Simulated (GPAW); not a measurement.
# GeBi3: what the settings do to the optical spectrum

How far do the settings move the optical read-outs of GeBi3?

Program: GPAW 26.7.0. Level of theory: DFT, PBE, plane-wave PAW (GPAW data sets), scalar-relativistic, RPA, optical limit. Results are calculated unless marked as measured.

### 1. The starting structure

Symmetry: Fm-3m, No. 225, cubic system. Conventional cell: a = 7.734 Å, b = 7.734 Å, c = 7.734 Å, α = 90.00°, β = 90.00°, γ = 90.00°. Nearest to Bi lie 8 Bi at 3.35 Å. Nearest to Bi lie 4 Ge at 3.35 Å and 4 Bi at 3.35 Å. Nearest to Ge lie 8 Bi at 3.35 Å. Farther neighbours are not listed.

Coordinates:

```
Bi Ge
1.0
     0.00000    3.86682    3.86682
     3.86682    0.00000    3.86682
     3.86682    3.86682    0.00000
Bi Ge
3 1
Cartesian
  3.8668 3.8668 3.8668
  5.8002 5.8002 5.8002
  1.9334 1.9334 1.9334
  0.0000 0.0000 0.0000
```

### 2. Ground state

First the ground state: is it a metal or has it a gap?

This step: DFT, PBE, plane-wave PAW (GPAW data sets), scalar-relativistic, ground state (GPAW 26.7.0).

The input, gs.py:

```python
from ase import Atoms
from ase.dft.bandgap import bandgap
from gpaw import GPAW, PW, FermiDirac

atoms = Atoms(['Bi', 'Bi', 'Bi', 'Ge'],
              cell=[[0.00000000, 3.86682100, 3.86682100],
                    [3.86682100, 0.00000000, 3.86682100],
                    [3.86682100, 3.86682100, 0.00000000]],
              scaled_positions=[[0.50000000, 0.50000000, 0.50000000],
                                [0.75000000, 0.75000000, 0.75000000],
                                [0.25000000, 0.25000000, 0.25000000],
                                [0.00000000, 0.00000000, 0.00000000]],
              pbc=[True, True, True])
atoms.calc = GPAW(mode=PW(450), xc='PBE', kpts={'size': (5, 5, 5), 'gamma': True},
                  occupations=FermiDirac(0.05), maxiter=150, txt='gs.txt')
print('energy (eV)', atoms.get_potential_energy())
print('Fermi level (eV)', atoms.calc.get_fermi_level())
print('valence electrons', atoms.calc.get_number_of_electrons())
print('gap (eV)', bandgap(atoms.calc, output=None)[0])
print('direct gap (eV)', bandgap(atoms.calc, direct=True, output=None)[0])
atoms.calc.write('gs.gpw')
```

The run is started by

```bash
$ OMP_NUM_THREADS=1 python gs.py
```

Numbers of over 12 decimals in the logs are rounded to 6 here.

Output:

```text
__  _  _
 | _ |_)|_||  |
 |__||  | ||/\| - 26.7.0

Versions:
  Python: 3.12.14
  ASE:    3.29.0
  Numpy:  2.5.5
  Scipy:  1.18.1
  Libxc:  7.0.0

Input parameters:
  mode=PW(ecut=450.000000),
  kpts=MonkhorstPack(size=(5, 5, 5), gamma=True),
  maxiter=150,
  occupations=Occupations(name='fermi-dirac', width=0.05, fixmagmom=False),
  xc=XC(name='PBE')

Diagonalizing LCAO Hamiltonian
Converting LCAO to pw mode

[...]
| band index |      eig [eV] | occ [0-2] |
|          0 |       -15.892 |     2.000 |
|        ... |               |           |
|         20 |         5.036 |     2.000 |
|         21 |         5.036 |     2.000 |
[...]
|         29 |        11.093 |     0.000 |
|         30 |        12.993 |     0.000 |

No gap
No difference between direct/indirect transitions

--- standard output ---
energy (eV) -17.629366
Fermi level (eV) 7.688020
valence electrons 49.0
gap (eV) 0.0
direct gap (eV) 0.0
[key lines of the parts left out:]
Converged in 9 steps
Free energy:     -17.642199
dipole moment: (-25.368546, -25.368546, -25.368546)  # |e|*Ang
```

Run time: 15 s. Hardware: 1 thread of Arm Neoverse V2, shared host; peak memory 0.17 GiB.

Read-outs, printed or worked out from the files:

```
energy       : -17.63 eV
Fermi energy : 7.688 eV
electrons    : 49
```

There are states at the Fermi level within the smearing, so the occupations stay smeared and the carriers get a Drude term.

### 3. Bands for the response

The response needs many more empty bands than the density does.

This step: DFT, PBE, plane-wave PAW (GPAW data sets), scalar-relativistic, bands at fixed density (GPAW 26.7.0).

The input, nscf.py:

```python
from ase.dft.bandgap import bandgap
from gpaw import GPAW, FermiDirac

calc = GPAW('gs.gpw').fixed_density(kpts={'size': (8, 8, 8), 'gamma': True}, nbands=47, convergence={'bands': 41},
                                    occupations=FermiDirac(0.05), txt='nscf.txt')
print('gap (eV)', bandgap(calc, output=None)[0])
print('direct gap (eV)', bandgap(calc, direct=True, output=None)[0])
calc.write('full.gpw', mode='all')
```

The run is started by

```bash
$ OMP_NUM_THREADS=1 python nscf.py
```

Output:

```text
Diagonalizing LCAO Hamiltonian
Converting LCAO to pw mode
convergence criteria:
- Maximum integral of absolute [eigenst]ate change: 4e-08 eV^2 / valence electron
maximum number of iterations: 150

SCF iterations
|iter     |      energy | eigst |  dens |
|iter:   1||             | +2.66 |       |
|iter:   2||             | +1.23 |       |
|iter:   3||             | +0.15 |       |
[...]
|iter:  10||             | -6.01 |       |
|iter:  11||             | -6.80 |       |
|iter:  12||             | -7.60c|       |
SCF steps: 12
  __  _  _
 | _ |_)|_||  |
 |__||  | ||/\| - 26.7.0

Versions:
  Python: 3.12.14
  ASE:    3.29.0
  Numpy:  2.5.5
  Scipy:  1.18.1
  Libxc:  7.0.0

Input parameters:
  mode=PW(ecut=450.000000),
  convergence={'bands': 41},
  gpts=array([27, 27, 27]),
  kpts=MonkhorstPack(size=(8, 8, 8), gamma=True),
  maxiter=150,
  nbands=47,
  occupations=Occupations(name='fermi-dirac', width=0.05, fixmagmom=False),
  parallel={},
  xc=XC(name='PBE')

--- standard output ---
gap (eV) 0.0
direct gap (eV) 0.0
```

Run time: 61 s. Hardware: 1 thread; peak memory 0.24 GiB.

### 4. Dielectric function, RPA

Local fields let the induced charge screen the field inside the cell, which as a rule lowers ε, most along directions where the density is uneven.

This step: DFT, PBE, plane-wave PAW (GPAW data sets), scalar-relativistic, RPA, optical limit (GPAW 26.7.0).

The input, df.py:

```python
from gpaw.response.df import DielectricFunction

df = DielectricFunction('full.gpw', frequencies={'type': 'nonlinear', 'domega0': 0.03, 'omega2': 8},
                        ecut=50,
                        eta=0.1,
                        nbands=41,
                        rate=0.05,
                        txt='df.txt')
for direction in ['x']:
    df.get_dielectric_function(xc='RPA', direction=direction, filename=f'df_{direction}.csv')
```

The run is started by

```bash
$ OMP_NUM_THREADS=1 python df.py
```

Output:

```text
Using integrator: PointIntegrator
NonLinearFrequencyDescriptor(from 0.000 to 37.002 eV, 424 points)
Nonperiodic BCs:  [False False False]
Using integrator: PointIntegrator
NonLinearFrequencyDescriptor(from 0.000 to 37.002 eV, 424 points)
Nonperiodic BCs:  [False False False]
Using integrator: PointIntegrator

Calculating chi0 body with:
    Ground state adapter containing:
    Number of spins: 1
    Number of kpoints: 512
    Number of irreducible kpoints: 29
    Number of completely occupied states: 21
    Number of partially occupied states: 28

[...]
Integral kind: spectral function wings

Calculating drude chi0 with:
    Number of frequency points:424
    Plasma frequency decay rate: 0.05 eV

    Ground state adapter containing:
    Number of spins: 1
    Number of kpoints: 512
    Number of irreducible kpoints: 29
    Number of completely occupied states: 21
    Number of partially occupied states: 28

Symmetries of q_c:
    Direct symmetries (Uq -> q): 48
    Indirect symmetries (TUq -> q): 0
In total 48 allowed symmetries.

29 groups of equivalent kpoints. 94.3359375% reduction.

Integral kind: intraband
Plasma frequency:
[[13.31-0.j  0.  -0.j  0.  +0.j]
 [ 0.  -0.j 13.31-0.j  0.  +0.j]
 [ 0.  +0.j  0.  +0.j 13.31-0.j]]
```

Elapsed: 17 s, on 1 thread; peak memory 0.43 GiB.

Sum at mesh points, not converged in k. Im ε, E ∥ x against photon energy; read off at these points:

```
photon energy (eV)  Im ε, E ∥ x
              0.50          230
              0.75          102
              1.00         59.8
              1.25         40.3
              1.50         20.3
              1.75         21.8
              2.00         20.4
              2.25         15.0
              2.50         14.4
              2.75         17.0
              3.00         9.90
              3.25         12.7
              3.50         9.39
              3.75         3.84
              4.00         2.19
              4.25         2.58
              4.50         4.33
              4.75         5.09
              5.00         5.11
              5.25         4.14
              5.50         3.88
              5.75         3.85
              6.00         2.49
              6.25         1.44
              6.50         1.04
              6.75         1.99
              7.00         1.70
              7.25         1.66
              7.50        0.983
              7.75        0.920
              8.00        0.891
              8.25        0.653
              8.50        0.870
              8.75        0.866
              9.00        0.765
              9.25        0.750
              9.50        0.622
              9.75        0.599
```

### 5. ALDA kernel

ALDA on top of RPA lets exchange and correlation respond too.

This step: DFT, PBE, plane-wave PAW (GPAW data sets), scalar-relativistic, linear-response TDDFT with the ALDA kernel, optical limit (GPAW 26.7.0).

df.py, as its differences from that of step 4:

```diff
@@ -9,2 +9,2 @@
 for direction in ['x']:
-    df.get_dielectric_function(xc='RPA', direction=direction, filename=f'df_{direction}.csv')
+    df.get_dielectric_function(xc='ALDA', direction=direction, filename=f'df_{direction}.csv')
```

The run is started by

```bash
$ OMP_NUM_THREADS=1 python df.py
```

Output:

```text
Using integrator: PointIntegrator
NonLinearFrequencyDescriptor(from 0.000 to 37.002 eV, 424 points)
Nonperiodic BCs:  [False False False]
Using integrator: PointIntegrator
NonLinearFrequencyDescriptor(from 0.000 to 37.002 eV, 424 points)
Nonperiodic BCs:  [False False False]
Using integrator: PointIntegrator

Calculating chi0 body with:
    Ground state adapter containing:
    Number of spins: 1
    Number of kpoints: 512
    Number of irreducible kpoints: 29
    Number of completely occupied states: 21
    Number of partially occupied states: 28

[...]
Integral kind: spectral function wings

Calculating drude chi0 with:
    Number of frequency points:424
    Plasma frequency decay rate: 0.05 eV

    Ground state adapter containing:
    Number of spins: 1
    Number of kpoints: 512
    Number of irreducible kpoints: 29
    Number of completely occupied states: 21
    Number of partially occupied states: 28

Symmetries of q_c:
    Direct symmetries (Uq -> q): 48
    Indirect symmetries (TUq -> q): 0
In total 48 allowed symmetries.

29 groups of equivalent kpoints. 94.3359375% reduction.

Integral kind: intraband
Plasma frequency:
[[13.31-0.j  0.  -0.j  0.  +0.j]
 [ 0.  -0.j 13.31-0.j  0.  +0.j]
 [ 0.  +0.j  0.  +0.j 13.31-0.j]]
```

Wall time 23 s (1 thread); peak memory 1.2 GiB.

The runs together. The Im ε by photon energy; read off at these points:

```
photon energy (eV)  base run  ALDA kernel
              0.50       230          230
              0.75       102          102
              1.00      59.8         59.8
              1.25      40.3         40.4
              1.50      20.3         20.4
              1.75      21.8         22.0
              2.00      20.4         20.6
              2.25      15.0         15.2
              2.50      14.4         14.7
              2.75      17.0         17.4
              3.00      9.90         10.1
              3.25      12.7         13.0
              3.50      9.39         9.32
              3.75      3.84         3.85
              4.00      2.19         2.23
              4.25      2.58         2.68
              4.50      4.33         4.54
              4.75      5.09         5.31
              5.00      5.11         5.33
              5.25      4.14         4.25
              5.50      3.88         4.10
              5.75      3.85         3.85
              6.00      2.49         2.47
              6.25      1.44         1.44
              6.50      1.04         1.08
              6.75      1.99         2.11
              7.00      1.70         1.75
              7.25      1.66         1.65
              7.50     0.983        0.987
              7.75     0.920        0.933
              8.00     0.891        0.914
              8.25     0.653        0.674
              8.50     0.870        0.934
              8.75     0.866        0.895
              9.00     0.765        0.775
              9.25     0.750        0.779
              9.50     0.622        0.651
              9.75     0.599        0.611
```

### 6. Local-field cutoff, 15 eV

Local fields come from the short-wavelength part of the response; the cutoff sets how many plane waves describe it.

This step: DFT, PBE, plane-wave PAW (GPAW data sets), scalar-relativistic, RPA, optical limit (GPAW 26.7.0).

The input, df.py:

```python
from gpaw.response.df import DielectricFunction

df = DielectricFunction('full.gpw', frequencies={'type': 'nonlinear', 'domega0': 0.03, 'omega2': 8},
                        ecut=15,
                        eta=0.1,
                        nbands=41,
                        rate=0.05,
                        txt='df.txt')
for direction in ['x']:
    df.get_dielectric_function(xc='RPA', direction=direction, filename=f'df_{direction}.csv')
```

The run is started by

```bash
$ OMP_NUM_THREADS=1 python df.py
```

Output:

```text
Using integrator: PointIntegrator
NonLinearFrequencyDescriptor(from 0.000 to 37.002 eV, 424 points)
Nonperiodic BCs:  [False False False]
Using integrator: PointIntegrator
NonLinearFrequencyDescriptor(from 0.000 to 37.002 eV, 424 points)
Nonperiodic BCs:  [False False False]
Using integrator: PointIntegrator

Calculating chi0 body with:
    Ground state adapter containing:
    Number of spins: 1
    Number of kpoints: 512
    Number of irreducible kpoints: 29
    Number of completely occupied states: 21
    Number of partially occupied states: 28

[...]
Integral kind: spectral function wings

Calculating drude chi0 with:
    Number of frequency points:424
    Plasma frequency decay rate: 0.05 eV

    Ground state adapter containing:
    Number of spins: 1
    Number of kpoints: 512
    Number of irreducible kpoints: 29
    Number of completely occupied states: 21
    Number of partially occupied states: 28

Symmetries of q_c:
    Direct symmetries (Uq -> q): 48
    Indirect symmetries (TUq -> q): 0
In total 48 allowed symmetries.

29 groups of equivalent kpoints. 94.3359375% reduction.

Integral kind: intraband
Plasma frequency:
[[13.31-0.j  0.  -0.j  0.  +0.j]
 [ 0.  -0.j 13.31-0.j  0.  +0.j]
 [ 0.  +0.j  0.  +0.j 13.31-0.j]]
```

Wall time 15 s (1 thread); peak memory 0.27 GiB.

The local-field cutoff is low, so local fields may not be converged.

The runs together. Im ε against photon energy; read off at these points:

```
photon energy (eV)  base run  local-field cutoff, 15 eV
               0.5       230                        230
               1.0      59.8                       59.6
               1.5      20.3                       20.8
               2.0      20.4                       21.0
               2.5      14.4                       15.7
               3.0      9.90                       10.8
               3.5      9.39                       9.12
               4.0      2.19                       2.31
               4.5      4.33                       5.11
               5.0      5.11                       5.57
               5.5      3.88                       4.27
               6.0      2.49                       2.43
               6.5      1.04                       1.13
               7.0      1.70                       1.82
               7.5     0.983                       1.02
               8.0     0.891                      0.979
               8.5     0.870                       1.05
               9.0     0.765                      0.866
               9.5     0.622                      0.742
```

### 7. Summary of results

What this shows: The carriers' damping of 0.05 eV is typed, not computed; it shapes the response at the lowest energies. Spin-orbit coupling is left out although heavy atoms are present. The curves end at 10 eV, about where the summed bands run out. GPAW's carrier term has the form −ωp²/(ω + i·rate)², which damps like twice the rate and fails at low energy, so the curves leave the lowest energies out. In the base run the sum runs over mesh points 0.18 Å⁻¹ apart with no interpolation, so peaks are partly noise of the mesh, and the Drude plasma energy, a sum over the Fermi surface, isn't converged.

[Machine, clock and banner lines and Python warnings are left out of the logs.]

[Logs are printed without paths, hosts, clocks, repeated set-up lines and the standing remarks that a program may print on its own settings, such as how far it seeks lower states.]

[Hosts, paths, dates, database ids (printed as entryN), source tags and the programs' standing remarks are cut or masked in the printed files.]
